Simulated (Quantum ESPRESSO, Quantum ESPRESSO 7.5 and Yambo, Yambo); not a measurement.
## A GW chain in Yambo: BN (P6_3/mmc)

Wanted: ground state, empty states, screening and self-energy for BN (P6_3/mmc).

Program: Quantum ESPRESSO 7.5 and Yambo 5.3.0. Level of theory: PBE and many-body steps on it, plane waves. Results are calculated unless marked as measured.

**What was measured.**

- Gap 5.98 eV: direct gap suggested from cathodoluminescence and absorption; cathodoluminescence and optical absorption; bulk crystal (high-quality single crystal, earlier work) (quoted in “Near band gap photoluminescence properties of hexagonal boron nitride”, 2008, arxiv:0804.2760).

## 1. The starting structure

Symmetry: P6_3/mmc, No. 194, hexagonal system. The conventional cell has a = 2.504 Å, b = 2.504 Å, c = 6.661 Å, α = 90.00°, β = 90.00°, γ = 120.00°. Nearest to B lie 3 N at 1.45 Å. Nearest to N lie 3 B at 1.45 Å. Farther neighbours and most contacts between anions are not listed.

The cell and positions come from the Crystallography Open Database and are kept as given unless a step says otherwise.

## 2. Ground state

This step: Quantum ESPRESSO 7.5; DFT, PBE, plane waves, norm-conserving pseudopotentials.

The ground-state density comes first.

Contents of pw.in:

```
&control
  calculation = 'scf'
  prefix = 'x'
  outdir = 'o'
  pseudo_dir = 'pseudo'
/
&system
  ibrav = 0
  nat = 4
  ntyp = 2
  ecutwfc = 72.0
  nbnd = 14
  force_symmorphic = .true.
/
&electrons
  conv_thr = 1e-10
  electron_maxstep = 80
  mixing_beta = 0.5
/
ATOMIC_SPECIES
  B 10.81 B.upf
  N 14.007 N.upf
CELL_PARAMETERS angstrom
  2.5039900000 0.0000000000 0.0000000000
  -1.2519950000 2.1685189508 0.0000000000
  0.0000000000 0.0000000000 6.6612000000
ATOMIC_POSITIONS crystal
  B 0.3333333333 0.6666666667 0.2500000000
  B 0.6666666667 0.3333333333 0.7500000000
  N 0.3333333333 0.6666666667 0.7500000000
  N 0.6666666667 0.3333333333 0.2500000000
K_POINTS automatic
  9 9 4 0 0 0
```

Started as:

```bash
$ OMP_NUM_THREADS=1 mpirun -n 4 pw.x -nk 4 -in pw.in > pw.out
```

The log of the run:

```text
Program PWSCF v.7.5 starts

     This program is part of the open-source Quantum ESPRESSO suite
     for quantum simulation of materials; please cite
         "P. Giannozzi et al., J. Phys.:Condens. Matter 21 395502 (2009);
         "P. Giannozzi et al., J. Phys.:Condens. Matter 29 465901 (2017);
         "P. Giannozzi et al., J. Chem. Phys. 152 154105 (2020);
     in publications or presentations arising from this work. More details at
     Message from routine setup:
     using ibrav=0 with symmetry is DISCOURAGED, use correct ibrav instead

     G-vector sticks info

     bravais-lattice index     =            0
     lattice parameter (alat)  =       4.7319  a.u.
     unit-cell volume          =     244.0871 (a.u.)^3
     number of atoms/cell      =            4
     number of atomic types    =            2
     number of electrons       =        16.00
     number of Kohn-Sham states=           14
     kinetic-energy cutoff     =      72.0000  Ry
     charge density cutoff     =     288.0000  Ry
     scf convergence threshold =      1.0E-10
     mixing beta               =       0.5000
     number of iterations used =            8  plain     mixing
     Exchange-correlation= PBE
                           (   1   4   3   4   0   0   0)

     celldm(1)=   4.731855  celldm(2)=   0.000000  celldm(3)=   0.000000
     celldm(4)=   0.000000  celldm(5)=   0.000000  celldm(6)=   0.000000

     crystal axes: (cart. coord. in units of alat)
               a(1) = (   1.000000   0.000000   0.000000 )
               a(2) = (  -0.500000   0.866025   0.000000 )
               a(3) = (   0.000000   0.000000   2.660234 )

     reciprocal axes: (cart. coord. in units 2 pi/alat)
               b(1) = (  1.000000  0.577350 -0.000000 )
               b(2) = (  0.000000  1.154701  0.000000 )
               b(3) = (  0.000000 -0.000000  0.375907 )
     Pseudo is Norm-conserving + core correction, Zval =  3.0
     Generated using ONCVPSP code by D. R. Hamann
     Using radial grid of 1534 points,  4 beta functions with:
     Pseudo is Norm-conserving + core correction, Zval =  5.0
     Generated using ONCVPSP code by D. R. Hamann
     Using radial grid of 1058 points,  4 beta functions with:
     B                 3.00    10.81000     B ( 1.00)
     N                 5.00    14.00700     N ( 1.00)

     12 Sym. Ops., with inversion, found

   Cartesian axes

     site n.     atom                  positions (alat units)
         1        B      tau(   1) = (  -0.0000000   0.5773503   0.6650586  )
         2        B      tau(   2) = (   0.5000000   0.2886751   1.9951757  )
         3        N      tau(   3) = (  -0.0000000   0.5773503   1.9951757  )
         4        N      tau(   4) = (   0.5000000   0.2886751   0.6650586  )

     number of k points=    43
                       cart. coord. in units 2pi/alat
        k(    1) = (   0.0000000   0.0000000   0.0000000), wk =   0.0061728
        k(    2) = (   0.0000000   0.0000000   0.0939767), wk =   0.0123457
        k(    3) = (   0.0000000   0.0000000  -0.1879534), wk =   0.0061728
        k(    4) = (   0.0000000   0.1283001   0.0000000), wk =   0.0370370
        k(    5) = (   0.0000000   0.1283001   0.0939767), wk =   0.0370370
        k(    6) = (   0.0000000   0.1283001  -0.1879534), wk =   0.0370370
        k(    7) = (   0.0000000   0.2566001   0.0000000), wk =   0.0370370
        k(    8) = (   0.0000000   0.2566001   0.0939767), wk =   0.0370370
        k(    9) = (   0.0000000   0.2566001  -0.1879534), wk =   0.0370370
        k(   10) = (   0.0000000   0.3849002   0.0000000), wk =   0.0370370
     [... 31 further rows ...]
        k(   42) = (  -0.1111111   0.4490502  -0.0939767), wk =   0.0740741
        k(   43) = (  -0.2222222   0.5132002  -0.0939767), wk =   0.0740741

     Dense  grid:    20149 G-vectors     FFT dimensions: (  25,  25,  72)

     Initial potential from superposition of free atoms

     starting charge      15.9995, renormalised to      16.0000
     Starting wfcs are   16 randomized atomic wfcs

     per-process dynamical memory:    21.9 Mb

     Self-consistent Calculation

     iteration #  1     ecut=    72.00 Ry     beta= 0.50

     total energy              =     -53.47386060 Ry
     estimated scf accuracy    <       0.74647451 Ry

     iteration #  2     ecut=    72.00 Ry     beta= 0.50

     total energy              =     -53.62335369 Ry
     estimated scf accuracy    <       0.06499904 Ry

     iteration #  3     ecut=    72.00 Ry     beta= 0.50

     total energy              =     -53.62851422 Ry
     estimated scf accuracy    <       0.00925257 Ry

     iteration #  4     ecut=    72.00 Ry     beta= 0.50

     total energy              =     -53.62947027 Ry
     estimated scf accuracy    <       0.00100228 Ry

     iteration #  5     ecut=    72.00 Ry     beta= 0.50

     total energy              =     -53.62971282 Ry
     estimated scf accuracy    <       0.00015133 Ry

     iteration #  6     ecut=    72.00 Ry     beta= 0.50

     total energy              =     -53.62973544 Ry
     estimated scf accuracy    <       0.00000113 Ry

     iteration #  7     ecut=    72.00 Ry     beta= 0.50

     total energy              =     -53.62973675 Ry
     estimated scf accuracy    <       0.00000026 Ry

     iteration #  8     ecut=    72.00 Ry     beta= 0.50

     total energy              =     -53.62973674 Ry
     estimated scf accuracy    <       0.00000005 Ry

     iteration #  9     ecut=    72.00 Ry     beta= 0.50

     total energy              =     -53.62973675 Ry
     estimated scf accuracy    <          2.8E-09 Ry

     iteration # 10     ecut=    72.00 Ry     beta= 0.50

     End of self-consistent calculation

          k = 0.0000 0.0000 0.0000 (  2481 PWs)   bands (ev):

   -13.0802 -12.7926  -1.4957   0.5918   3.3561   3.3561   3.3924   3.3924
     9.9733  14.9617  16.3422  16.3422  16.4627  16.4627

          k = 0.0000 0.0000 0.0940 (  2524 PWs)   bands (ev):

   -13.0403 -12.8371  -1.2409   0.2151   3.3613   3.3613   3.3866   3.3866
    10.6628  14.0819  16.3593  16.3593  16.4444  16.4445

          k = 0.0000 0.0000-0.1880 (  2518 PWs)   bands (ev):

   -12.9410 -12.9410  -0.5699  -0.5699   3.3740   3.3740   3.3740   3.3740
    12.3076  12.3076  16.4014  16.4014  16.4014  16.4016

          k = 0.0000 0.1283 0.0000 (  2523 PWs)   bands (ev):

     [... further k-points ...]

     highest occupied, lowest unoccupied level (ev):     4.6985    9.1282

!    total energy              =     -53.62973675 Ry
     estimated scf accuracy    <          7.5E-11 Ry

     The total energy is the sum of the following terms:
     one-electron contribution =     -16.17374647 Ry
     hartree contribution      =      16.48553800 Ry
     xc contribution           =     -17.34837431 Ry
     ewald contribution        =     -36.59315398 Ry

     convergence has been achieved in  10 iterations

     XML data file, charge density, pseudopotentials, collected wavefunctions

=------------------------------------------------------------------------------=
   JOB DONE.
=------------------------------------------------------------------------------=
```

Run time: 6.7 s. Hardware: 4 MPI ranks of Arm Neoverse V1, shared host; peak memory 0.23 GiB; 27 s of CPU time.

Numbers from this step:

| Quantity | Value |
| --- | --- |
| total energy | -729.6697 eV |
| gap | 4.430 eV |
| k of the valence top | 0.3333, 0.3333, -0.5 |
| k of the conduction bottom | 0.1111, 0.4444, 0 |
| least direct gap | 4.670 eV |

The gap is indirect, with the least direct gap 0.24 eV higher.

## 3. Bands along the symmetry lines

The cheap functional maps the bands first; the places of the edges decide which points the dearer methods must see.

Contents of pw.in:

```
&control
  calculation = 'bands'
  prefix = 'x'
  outdir = 'o'
  pseudo_dir = 'pseudo'
/
&system
  ibrav = 0
  nat = 4
  ntyp = 2
  ecutwfc = 72.0
  nbnd = 14
  force_symmorphic = .true.
/
&electrons
  conv_thr = 1e-9
  electron_maxstep = 80
  diago_full_acc = .true.
  diago_thr_init = 5e-6
/
ATOMIC_SPECIES
  B 10.81 B.upf
  N 14.007 N.upf
CELL_PARAMETERS angstrom
  2.5039900000 0.0000000000 0.0000000000
  -1.2519950000 2.1685189508 0.0000000000
  0.0000000000 0.0000000000 6.6612000000
ATOMIC_POSITIONS crystal
  B 0.3333333333 0.6666666667 0.2500000000
  B 0.6666666667 0.3333333333 0.7500000000
  N 0.3333333333 0.6666666667 0.7500000000
  N 0.6666666667 0.3333333333 0.2500000000
K_POINTS crystal
  75
  0.00000000 0.00000000 0.00000000 1
  0.06250000 0.00000000 0.00000000 1
  0.12500000 0.00000000 0.00000000 1
  0.18750000 0.00000000 0.00000000 1
  0.25000000 0.00000000 0.00000000 1
  0.31250000 0.00000000 0.00000000 1
  0.37500000 0.00000000 0.00000000 1
  0.43750000 0.00000000 0.00000000 1
  0.50000000 0.00000000 0.00000000 1
  0.47916667 0.04166667 0.00000000 1
  0.45833333 0.08333333 0.00000000 1
  0.43750000 0.12500000 0.00000000 1
  0.41666666 0.16666666 0.00000000 1
  0.39583333 0.20833333 0.00000000 1
  0.37500000 0.25000000 0.00000000 1
  0.35416666 0.29166666 0.00000000 1
  0.33333333 0.33333333 0.00000000 1
  0.29166666 0.29166666 0.00000000 1
  0.25000000 0.25000000 0.00000000 1
  0.20833333 0.20833333 0.00000000 1
  0.16666666 0.16666666 0.00000000 1
  0.12500000 0.12500000 0.00000000 1
  0.08333333 0.08333333 0.00000000 1
  0.04166667 0.04166667 0.00000000 1
  0.00000000 0.00000000 0.00000000 1
  0.00000000 0.00000000 0.06250000 1
  0.00000000 0.00000000 0.12500000 1
  0.00000000 0.00000000 0.18750000 1
  0.00000000 0.00000000 0.25000000 1
  0.00000000 0.00000000 0.31250000 1
  0.00000000 0.00000000 0.37500000 1
  0.00000000 0.00000000 0.43750000 1
  0.00000000 0.00000000 0.50000000 1
  0.06250000 0.00000000 0.50000000 1
  0.12500000 0.00000000 0.50000000 1
  0.18750000 0.00000000 0.50000000 1
  0.25000000 0.00000000 0.50000000 1
  0.31250000 0.00000000 0.50000000 1
  0.37500000 0.00000000 0.50000000 1
  0.43750000 0.00000000 0.50000000 1
  0.50000000 0.00000000 0.50000000 1
  0.47916667 0.04166667 0.50000000 1
  0.45833333 0.08333333 0.50000000 1
  0.43750000 0.12500000 0.50000000 1
  0.41666666 0.16666666 0.50000000 1
  0.39583333 0.20833333 0.50000000 1
  0.37500000 0.25000000 0.50000000 1
  0.35416666 0.29166666 0.50000000 1
  0.33333333 0.33333333 0.50000000 1
  0.29166666 0.29166666 0.50000000 1
  0.25000000 0.25000000 0.50000000 1
  0.20833333 0.20833333 0.50000000 1
  0.16666666 0.16666666 0.50000000 1
  0.12500000 0.12500000 0.50000000 1
  0.08333333 0.08333333 0.50000000 1
  0.04166667 0.04166667 0.50000000 1
  0.00000000 0.00000000 0.50000000 1
  0.50000000 0.00000000 0.50000000 1
  0.50000000 0.00000000 0.43750000 1
  0.50000000 0.00000000 0.37500000 1
  0.50000000 0.00000000 0.31250000 1
  0.50000000 0.00000000 0.25000000 1
  0.50000000 0.00000000 0.18750000 1
  0.50000000 0.00000000 0.12500000 1
  0.50000000 0.00000000 0.06250000 1
  0.50000000 -0.00000000 0.00000000 1
  0.33333333 0.33333333 0.50000000 1
  0.33333333 0.33333333 0.43750000 1
  0.33333333 0.33333333 0.37500000 1
  0.33333333 0.33333333 0.31250000 1
  0.33333333 0.33333333 0.25000000 1
  0.33333333 0.33333333 0.18750000 1
  0.33333333 0.33333333 0.12500000 1
  0.33333333 0.33333333 0.06250000 1
  0.33333333 0.33333333 0.00000000 1
```

The log of the run:

```text
[banner, memory and clock lines left out]
Program PWSCF v.7.5 starts

     Atomic positions and unit cell read from directory:
     o/x.save/

     Message from routine setup:
     using ibrav=0 with symmetry is DISCOURAGED, use correct ibrav instead

     G-vector sticks info

     bravais-lattice index     =            0
     lattice parameter (alat)  =       4.7319  a.u.
     unit-cell volume          =     244.0871 (a.u.)^3
     number of atoms/cell      =            4
     number of atomic types    =            2
     number of electrons       =        16.00
     number of Kohn-Sham states=           14
     kinetic-energy cutoff     =      72.0000  Ry
     charge density cutoff     =     288.0000  Ry
     Exchange-correlation= PBE
                           (   1   4   3   4   0   0   0)

     celldm(1)=   4.731855  celldm(2)=   0.000000  celldm(3)=   0.000000
     celldm(4)=   0.000000  celldm(5)=   0.000000  celldm(6)=   0.000000

     crystal axes: (cart. coord. in units of alat)
               a(1) = (   1.000000   0.000000   0.000000 )
               a(2) = (  -0.500000   0.866025   0.000000 )
               a(3) = (   0.000000   0.000000   2.660234 )

     reciprocal axes: (cart. coord. in units 2 pi/alat)
               b(1) = (  1.000000  0.577350 -0.000000 )
               b(2) = (  0.000000  1.154701  0.000000 )
               b(3) = (  0.000000 -0.000000  0.375907 )
     Pseudo is Norm-conserving + core correction, Zval =  3.0
     Generated using ONCVPSP code by D. R. Hamann
     Using radial grid of 1534 points,  4 beta functions with:
     Pseudo is Norm-conserving + core correction, Zval =  5.0
     Generated using ONCVPSP code by D. R. Hamann
     Using radial grid of 1058 points,  4 beta functions with:
     B                 3.00    10.81000     B ( 1.00)
     N                 5.00    14.00700     N ( 1.00)

     12 Sym. Ops., with inversion, found

   Cartesian axes

     site n.     atom                  positions (alat units)
         1        B      tau(   1) = (  -0.0000000   0.5773503   0.6650586  )
         2        B      tau(   2) = (   0.5000000   0.2886751   1.9951757  )
         3        N      tau(   3) = (  -0.0000000   0.5773503   1.9951757  )
         4        N      tau(   4) = (   0.5000000   0.2886751   0.6650586  )

     number of k points=    75
                       cart. coord. in units 2pi/alat
        k(    1) = (   0.0000000   0.0000000   0.0000000), wk =   0.0266667
        k(    2) = (   0.0625000   0.0360844   0.0000000), wk =   0.0266667
        k(    3) = (   0.1250000   0.0721688   0.0000000), wk =   0.0266667
[...]
[... 63 further rows ...]
        k(   74) = (   0.3333333   0.5773503   0.0234942), wk =   0.0266667
        k(   75) = (   0.3333333   0.5773503   0.0000000), wk =   0.0266667

     Dense  grid:    20149 G-vectors     FFT dimensions: (  25,  25,  72)

     The potential is recalculated from file :
     o/x.save/charge-density

     Starting wfcs are   16 randomized atomic wfcs

     Band Structure Calculation

     End of band structure calculation

          k = 0.0000 0.0000 0.0000 (  2481 PWs)   bands (ev):

   -13.0802 -12.7926  -1.4957   0.5918   3.3561   3.3561   3.3924   3.3924
     9.9733  14.9618  16.3422  16.3422  16.4627  16.4627

          k = 0.0625 0.0361 0.0000 (  2519 PWs)   bands (ev):

   -13.0036 -12.7185  -1.3905   0.6865   3.0366   3.0691   3.2054   3.2439
    10.1152  14.9141  16.2533  16.3966  16.6798  16.7987

          k = 0.1250 0.0722 0.0000 (  2529 PWs)   bands (ev):

   -12.7761 -12.4986  -1.0768   0.9673   2.1702   2.2024   2.8064   2.8503
    10.5043  14.7325  15.9849  16.3391  16.6136  17.6349

[...]
k = 0.3333 0.5774 0.0235 (  2508 PWs)   bands (ev):

    -9.2625  -9.2625  -3.2826  -3.1299  -2.4508  -2.4508   4.6247   4.6247
     9.5677   9.5677  15.5782  17.9656  17.9656  18.7516

          k = 0.3333 0.5774 0.0000 (  2508 PWs)   bands (ev):

    -9.2625  -9.2625  -3.2840  -3.1283  -2.4506  -2.4506   4.6218   4.6218
     9.5757   9.5757  15.5581  17.9432  17.9432  18.8159

     XML data file, pseudopotentials, collected wavefunctions
```

Wall time 5.2 s (4 MPI ranks); peak memory 0.19 GiB.

Numbers from this step:

```
gap                        : 4.291 eV
k of the valence top       : 0.3542, 0.2917, 0
k of the conduction bottom : 0.5, 0, 0
least direct gap           : 4.670 eV
```

The gap is 4.291 eV, −0.138 eV from the run before at this level.

The electronic bands at the labelled points (eV, zero at the top of the highest filled band; v1 is the highest filled band, c1 the lowest empty one):

```csv
point,v4,v3,v2,v1,c1,c2,c3,c4
Γ,-1.37,-1.37,-1.33,-1.33,5.25,10.24,11.62,11.62
halfway,-4.58,-3.00,-2.94,-2.69,7.09,8.77,9.30,10.64
M,-4.19,-4.12,-1.45,-0.46,4.29,5.64,9.58,10.03
halfway,-5.53,-5.46,-1.01,-0.19,4.52,5.46,11.26,12.05
K,-7.17,-7.17,-0.10,-0.10,4.85,4.85,10.84,13.22
halfway,-4.06,-3.96,-3.91,-2.24,7.76,8.37,8.44,12.28
Γ,-1.37,-1.37,-1.33,-1.33,5.25,10.24,11.62,11.62
halfway,-1.36,-1.36,-1.33,-1.33,5.94,9.36,11.64,11.64
A,-1.35,-1.35,-1.35,-1.35,7.59,7.59,11.68,11.68
halfway,-3.71,-3.71,-2.97,-2.97,8.18,8.18,10.32,10.32
L,-4.16,-4.16,-0.94,-0.94,4.75,4.75,9.98,9.98
halfway,-5.50,-5.50,-0.57,-0.57,4.80,4.80,11.95,11.95
H,-7.18,-7.18,-0.02,-0.02,4.65,4.65,12.05,12.05
halfway,-3.94,-3.94,-3.21,-3.21,7.96,7.96,10.84,10.84
A,-1.35,-1.35,-1.35,-1.35,7.59,7.59,11.68,11.68
jump to L,-4.16,-4.16,-0.94,-0.94,4.75,4.75,9.98,9.98
halfway,-4.18,-4.13,-1.30,-0.59,4.38,5.33,9.75,10.03
M,-4.19,-4.12,-1.45,-0.46,4.29,5.64,9.58,10.03
jump to H,-7.18,-7.18,-0.02,-0.02,4.65,4.65,12.05,12.05
halfway,-7.18,-7.18,-0.06,-0.06,4.75,4.75,11.15,13.30
K,-7.17,-7.17,-0.10,-0.10,4.85,4.85,10.84,13.22
```

[end of part 1 of 3]

[Paths, hosts, dates, memory and timing lines, banners, echoed tables and standing remarks are left out of the program output.]

[Logs are printed without paths, hosts, clocks, repeated set-up lines and the standing remarks that a program may print on its own settings, such as how far it seeks lower states.]

[Runs of the session that timed out or met a known fault of the program may be left out.]

[Hosts, paths, dates, database ids (printed as entryN), source tags and the programs' standing remarks are cut or masked in the printed files.]
